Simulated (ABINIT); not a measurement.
# Quasiparticle gap of In2S3 (R-3c) in ABINIT, part 3 of 3

How does a plane-wave GW calculation on In2S3 (R-3c) run from the first input to the gap?

ABINIT 10.8.3; PBEsol and many-body steps on it, plane waves. Known limits of the many-body steps: not at the basis limit; mesh may overstate the screening; no spin-orbit coupling; coarse k mesh.

So far. Step 3 (Bands along the symmetry lines): The gap is 0.462 eV, −0.020 eV from the run before at this level. Step 4 (Empty states on the mesh, 2×2×2 mesh, 163 bands): On this mesh the gap is 0.622 eV. The earlier step found 0.481 eV, so this mesh misses an edge.

### Step 5. Screening, 2×2×2 mesh, 149 bands, screening to 87.1 eV

The RPA dielectric matrix is built and inverted for each q.

This step: RPA screening on PBEsol, plane waves, norm-conserving pseudopotentials.

File run.abi:

```
acell 3*1.0 Angstrom
rprim 
  3.280500000020 1.893997558088 5.856666666700
  -3.280500000020 1.893997558088 5.856666666700
  0.000000000000 -3.787995116177 5.856666666700
ntypat 2
znucl 49 16
natom 10
typat 1 1 1 1 2 2 2 2 2 2
xred 
  0.355000000000 0.355000000000 0.355000000000
  0.145000000000 0.145000000000 0.145000000000
  0.645000000000 0.645000000000 0.645000000000
  0.855000000000 0.855000000000 0.855000000000
  0.560000000000 0.940000000000 0.250000000000
  0.250000000000 0.560000000000 0.940000000000
  0.940000000000 0.250000000000 0.560000000000
  0.440000000000 0.060000000000 0.750000000000
  0.750000000000 0.440000000000 0.060000000000
  0.060000000000 0.750000000000 0.440000000000
pp_dirpath "pseudos"
pseudos "In.upf, S.upf"
ecut 33
ngkpt 2 2 2
nshiftk 1
shiftk 0 0 0
kptopt 1
chksymbreak 0
istwfk *1
occopt 1
irdwfk 1
optdriver 3
nband 149
ecuteps 3.2
inclvkb 2
awtr 1
symchi 1
indata_prefix "in"
outdata_prefix "out"
tmpdata_prefix "tmp"
```

The run is started by

```sh
$ OMP_NUM_THREADS=1 mpirun -n 4 abinit run.abi > log
```

Numbers of over 12 decimals in the logs are rounded to 6 here.

Output:

```text
.Version 10.8.3 of ABINIT. v10.8.2 released Aug 2026.

 Symmetries : space group R-3 c (#167); Bravais hR (rhombohedral)
[... echo of the input left out ...]
== DATASET  1 ==================================================================
-   mpi_nproc: 4, omp_nthreads: 1 (-1 if OMP is not activated)

--- !DatasetInfo
iteration_state: {dtset: 1, }
dimensions: {natom: 10, nkpt: 4, mband: 149, nsppol: 1, nspinor: 1, nspden: 1, mpw: 13350, }
cutoff_energies: {ecut:  33.0, pawecutdg:  -1.0, }
electrons: {nelect:   1.20000000E+02, charge:   0.00000000E+00, occopt:   1.00000000E+00, tsmear:   1.00000000E-02, }

 SCREENING: Calculation of the susceptibility and dielectric matrices

 Based on a program developped by R.W. Godby, V. Olevano, G. Onida, and L. Reining.
 Incorporated in ABINIT by V. Olevano, G.-M. Rignanese, and M. Torrent.
.Using double precision arithmetic ; gwpc =  8

[... cell and pseudopotentials left out ...]
--------------------------------------------------------------------------------

 ==== K-mesh for the wavefunctions ====
 Number of points in the irreducible wedge :     4
[... list of points left out ...]
 Together with 12 symmetry operations and time-reversal symmetry
 yields     8 points in the full Brillouin Zone.

 ==== Q-mesh for the screening function ====
 Number of points in the irreducible wedge :     4
[... list of points left out ...]
 Together with 12 symmetry operations and time-reversal symmetry
 yields     8 points in the full Brillouin Zone.

 setmesh: FFT mesh size selected  =    48x   48x   48
          total number of points  =       110592

 vcoul_init : cutoff-mode = AUXILIARY_FUNCTION
 q-points for optical limit:   1
     1)      0.000010    0.000020    0.000030

- screening: taking advantage of time-reversal symmetry
- Maximum band index for partially occupied states nbvw = 60
- Remaining bands to be divided among processors   nbcw = 89
- Number of bands treated by each node ~22

 Number of electrons calculated from density =  120.0000; Expected =  120.0000
 average of density, n =  0.081445
 r_s =    1.4311
 omega_plasma =   27.5288 [eV]

 calculating chi0 at frequencies [eV] :
  1    0.000000E+00    0.000000E+00
  2    0.000000E+00    2.752880E+01

--------------------------------------------------------------------------------
  q-point number  1        q = ( 0.000000, 0.000000, 0.000000) [r.l.u.]
--------------------------------------------------------------------------------
[... chi0 elements left out ...]
 For q-point:  0.000010 0.000020 0.000030
  dielectric constant =  41.1693
  dielectric constant without local fields =  43.5350

  Average fulfillment of the sum rule on Im[epsilon] for q-point    1 :     31.65  [%]
[... wings left out ...]
  q-point number  2        q = ( 0.500000, 0.000000, 0.000000) [r.l.u.]
--------------------------------------------------------------------------------
[... chi0 elements left out ...]
  Average fulfillment of the sum rule on Im[epsilon] for q-point    2 :     35.54  [%]

 [... 2 further q-points ...]
```

The job ended after 4.8 min (4 MPI ranks of Intel Xeon Platinum 8259CL at 2.50GHz (Skylake/Cascade Lake), shared host; peak memory 3.5 GiB; 19 min of CPU time).

This step gave:

| Item | Value |
| --- | --- |
| ε∞ with local fields, on this mesh, along the program's q direction | 41.17 |
| the same without local fields | 43.53 |
| plasma frequency | 27.53 eV |
| plane waves in the screening matrix | 405 |

Local fields lower ε∞ by 5 %. On a Γ-centred mesh this coarse the value itself is usually too large, while a short band sum pulls it down.

### Step 6. Self-energy, 2×2×2 mesh, 149 bands, screening to 87.1 eV

The self-energy is evaluated for the states that the input lists, and the levels follow from it, in one-shot runs by the linearised quasiparticle equation.

This step: G0W0 on PBEsol, plane waves, norm-conserving pseudopotentials.

Changes to run.abi since step 5:

```diff
@@ -31,8 +31,17 @@
 irdwfk 1
-optdriver 3
+optdriver 4
 nband 149
+gwcalctyp 0
+ecutsigx 33
+symsigma 1
+nkptgw 2
+kptgw 
+  0.5000000000 0.0000000000 0.0000000000
+  0.0000000000 0.0000000000 0.0000000000
+bdgw 
+  59 62
+  59 62
 ecuteps 3.2
-inclvkb 2
-awtr 1
-symchi 1
+irdscr 1
+ppmodel 1
 indata_prefix "in"
```

Output:

```text
.Version 10.8.3 of ABINIT. v10.8.2 released Aug 2026.

 Symmetries : space group R-3 c (#167); Bravais hR (rhombohedral)
[... echo of the input left out ...]
== DATASET  1 ==================================================================
-   mpi_nproc: 4, omp_nthreads: 1 (-1 if OMP is not activated)

--- !DatasetInfo
iteration_state: {dtset: 1, }
dimensions: {natom: 10, nkpt: 4, mband: 149, nsppol: 1, nspinor: 1, nspden: 1, mpw: 13350, }
cutoff_energies: {ecut:  33.0, pawecutdg:  -1.0, }
electrons: {nelect:   1.20000000E+02, charge:   0.00000000E+00, occopt:   1.00000000E+00, tsmear:   1.00000000E-02, }

 SIGMA: Calculation of the GW corrections

 Based on a program developped by R.W. Godby, V. Olevano, G. Onida, and L. Reining.
 Incorporated in ABINIT by V. Olevano, G.-M. Rignanese, and M. Torrent.
.Using double precision arithmetic ; gwpc =  8

[... cell and pseudopotentials left out ...]
--------------------------------------------------------------------------------

 ==== K-mesh for the wavefunctions ====
 Number of points in the irreducible wedge :     4
[... list of points left out ...]
 Together with 12 symmetry operations and time-reversal symmetry
 yields     8 points in the full Brillouin Zone.

 ==== Q-mesh for screening function ====
 Number of points in the irreducible wedge :     4
[... list of points left out ...]
 Together with 12 symmetry operations and time-reversal symmetry
 yields     8 points in the full Brillouin Zone.

 vcoul_init : cutoff-mode = AUXILIARY_FUNCTION
 q-points for optical limit:   1
     1)      0.000010    0.000020    0.000030
 setmesh: FFT mesh size selected  =    72x   72x   72
          total number of points  =       373248

 Number of electrons calculated from density =  120.0000; Expected =  120.0000
 average of density, n =  0.081445
 r_s =    1.4311
 omega_plasma =   27.5288 [eV]

 === KS Band Gaps ===
  >>>> For spin  1
   Minimum direct gap =   0.6976 [eV], located at k-point      :   0.0000  0.0000  0.0000
   Fundamental gap    =   0.6219 [eV], Top of valence bands at :   0.5000  0.0000  0.0000
                                       Bottom of conduction at :   0.0000  0.0000  0.0000
 SIGMA fundamental parameters:
 PLASMON POLE MODEL  1
 number of plane-waves for SigmaX                13277
 number of plane-waves for SigmaC and W            405
 number of plane-waves for wavefunctions         13277
 number of bands                                   149
 number of independent spin polarizations            1
 number of spinorial components                      1
 number of k-points in IBZ                           4
 number of q-points in IBZ                           4
 number of symmetry operations                      12
 number of k-points in BZ                            8
 number of q-points in BZ                            8
 number of frequencies for dSigma/dE                 9
 frequency step for dSigma/dE [eV]                0.25
 number of omega for Sigma on real axis              0
 max omega for Sigma on real axis  [eV]           0.00
 zcut for avoiding poles [eV]                     0.10

 EPSILON^-1 parameters (SCR file):
 dimension of the eps^-1 matrix on file            405
 dimension of the eps^-1 matrix used               405
 number of plane-waves for wavefunctions         13277
 number of bands                                   149
 number of q-points in IBZ                           4
 number of frequencies                               2
 number of real frequencies                          1
 number of imag frequencies                          1

 matrix elements of self-energy operator (all in [eV])

 Perturbative Calculation

--- !SelfEnergy_ee
iteration_state: {dtset: 1, }
kpoint     : [   0.500,    0.000,    0.000, ]
spin       : 1
KS_gap     :    2.403
QP_gap     :    3.271
Delta_QP_KS:    0.868
data: !SigmaeeData |
     Band     E0 <VxcDFT>   SigX SigC(E0)      Z dSigC/dE  Sig(E)    E-E0       E
       59   4.609 -13.432 -15.824   2.717   0.770  -0.298 -13.182   0.250   4.859
       60   4.609 -13.432 -15.824   2.717   0.770  -0.298 -13.182   0.250   4.859
       61   7.012 -12.716  -8.745  -2.572   0.799  -0.251 -11.598   1.118   8.130
       62   7.012 -12.716  -8.745  -2.572   0.799  -0.251 -11.598   1.118   8.130

--- !SelfEnergy_ee
iteration_state: {dtset: 1, }
kpoint     : [   0.000,    0.000,    0.000, ]
spin       : 1
KS_gap     :    0.698
QP_gap     :    1.762
Delta_QP_KS:    1.065
data: !SigmaeeData |
     Band     E0 <VxcDFT>   SigX SigC(E0)      Z dSigC/dE  Sig(E)    E-E0       E
       59   4.533 -13.218 -15.668   2.762   0.769  -0.300 -12.978   0.240   4.774
       60   4.533 -13.218 -15.668   2.762   0.769  -0.300 -12.978   0.240   4.774
       61   5.231 -13.694  -9.497  -2.576   0.805  -0.242 -12.389   1.305   6.536
       62   6.999 -12.982  -9.267  -2.357   0.793  -0.261 -11.905   1.077   8.076

== END DATASET(S) ==============================================================
================================================================================

 -outvars: echo values of variables after computation  --------
           etotal      0.0000000000E+00
            nband         149
             nkpt           4
          spgroup         167
 [... the other variables as echoed above ...]

 Calculation completed.
```

It took 35 s on 4 MPI ranks; peak memory 2.5 GiB; 2.3 min of CPU time.

This step gave:

| Property | Result |
| --- | --- |
| G0W0 gap on the points computed | 1.677 eV |
| starting gap on the mesh | 0.6218 eV |
| k of the valence top | 0.5, 0, 0 |
| k of the conduction bottom | 0, 0, 0 |
| Z at the valence top | 0.77 |
| Z at the conduction bottom | 0.805 |
| least direct G0W0 gap on the computed points | 1.762 eV |

The gap on the mesh goes from 0.62 eV to 1.68 eV, a correction of +1.06 eV. The start differs from the 0.48 eV found before because the two sample other k points.

Limits: finite bands, cutoff and mesh; no spin-orbit coupling; coarse k mesh. v1 is the top filled band, c1 the lowest empty one. The levels before and after the correction (eV, zero at the valence-band top of each column):

|  | conduction bottom | valence top |
| --- | --- | --- |
| Kohn-Sham | 0.62 | 0.00 |
| G0W0 | 1.68 | 0.00 |

|  | level | energy (eV) |
| --- | --- | --- |
| Kohn-Sham | (0.5 0 0) v2-v1 | 0.000 |
| Kohn-Sham | (0.5 0 0) c1-c2 | 2.403 |
| Kohn-Sham | Γ v2-v1 | -0.076 |
| Kohn-Sham | Γ c1 | 0.622 |
| Kohn-Sham | Γ c2 | 2.390 |
| G0W0 | (0.5 0 0) v2-v1 | 0.000 |
| G0W0 | (0.5 0 0) c1-c2 | 3.271 |
| G0W0 | Γ v2-v1 | -0.085 |
| G0W0 | Γ c1 | 1.677 |
| G0W0 | Γ c2 | 3.217 |

### Step 7. Where the time went

Times are wall times on 4 MPI ranks of Intel Xeon Platinum 8259CL at 2.50GHz (Skylake/Cascade Lake), shared host, good to a factor of about two.

| step | time | share | memory (GiB) |
| --- | --- | --- | --- |
| ground state | 8.1 min | 33 % | 0.8 |
| bands along the symmetry lines | 7.5 min | 31 % | 0.89 |
| empty states on the mesh | 3.6 min | 14 % | 0.58 |
| screening | 4.8 min | 20 % | 3.5 |
| self-energy | 35 s | 2 % | 2.5 |

### Step 8. Results

```
PBEsol gap                           : 0.46 eV, indirect
G0W0 gap on the mesh                 : 1.68 eV
G0W0 gap over the zone (rigid shift) : 1.52 eV
GW settings                          : 2×2×2 mesh, 149 bands, screening to 87.1 eV, Godby-Needs plasmon pole
known limits                         : not at the basis limit; mesh may overstate the screening; no spin-orbit coupling; coarse k mesh
```

What this shows: G0W0 moves the gap on the mesh from 0.62 eV to 1.68 eV (+1.06 eV), with Z of 0.77 and 0.81 at the edges. The mesh misses the band edges by 0.16 eV in all; a rigid shift gives 1.52 eV for the zone. Local fields lower the RPA ε∞ on this mesh from 43.53 to 41.17; a Γ-centred mesh this coarse tends to raise both, most where the direct gap is narrow, while a short band sum lowers them. Only 2 of the mesh's irreducible points were corrected, so a valley elsewhere could overtake. Bands and cutoff are finite, so the gap is not at the basis limit. The miss can reach some tenths of an eV and take either sign; the mesh is an error of its own. In the G0W0 run levels were corrected at 2 k points alone, so a gap called «on the mesh» is the least over those, and an edge elsewhere would be missed. A denser mesh or path gives a starting gap of 0.46 eV: the GW mesh misses a band edge, so its gaps are not the fundamental one. The 2×2×2 mesh is coarse for this cell, which bears on the long-range parts of exchange and screening. The RPA ε∞ on this mesh reaches over 25; with a narrow direct gap a coarse mesh can overstate it, and the correction is then too small. The many-body steps are scalar-relativistic: spin-orbit coupling is not in them.

[Paths, hosts, dates, memory and timing lines, banners, echoed tables and standing remarks are left out of the program output.]

[Logs are printed without paths, hosts, clocks, repeated set-up lines and the standing remarks that a program may print on its own settings, such as how far it seeks lower states.]

[Runs of the session that timed out or met a known fault of the program may be left out.]

[Hosts, paths, dates, database ids (printed as entryN), source tags and the programs' standing remarks are cut or masked in the printed files.]

[G0W0 gaps are taken among the corrected bands and points alone; a level outside them can change the order at an edge.]

[Where the unnamed code stands beside ABINIT at settings called matched, ABINIT's density can come from a denser mesh and the files from another edition; pairs whose starting gaps differed by over 0.03 eV were left out, so agreement reads better than it is.]
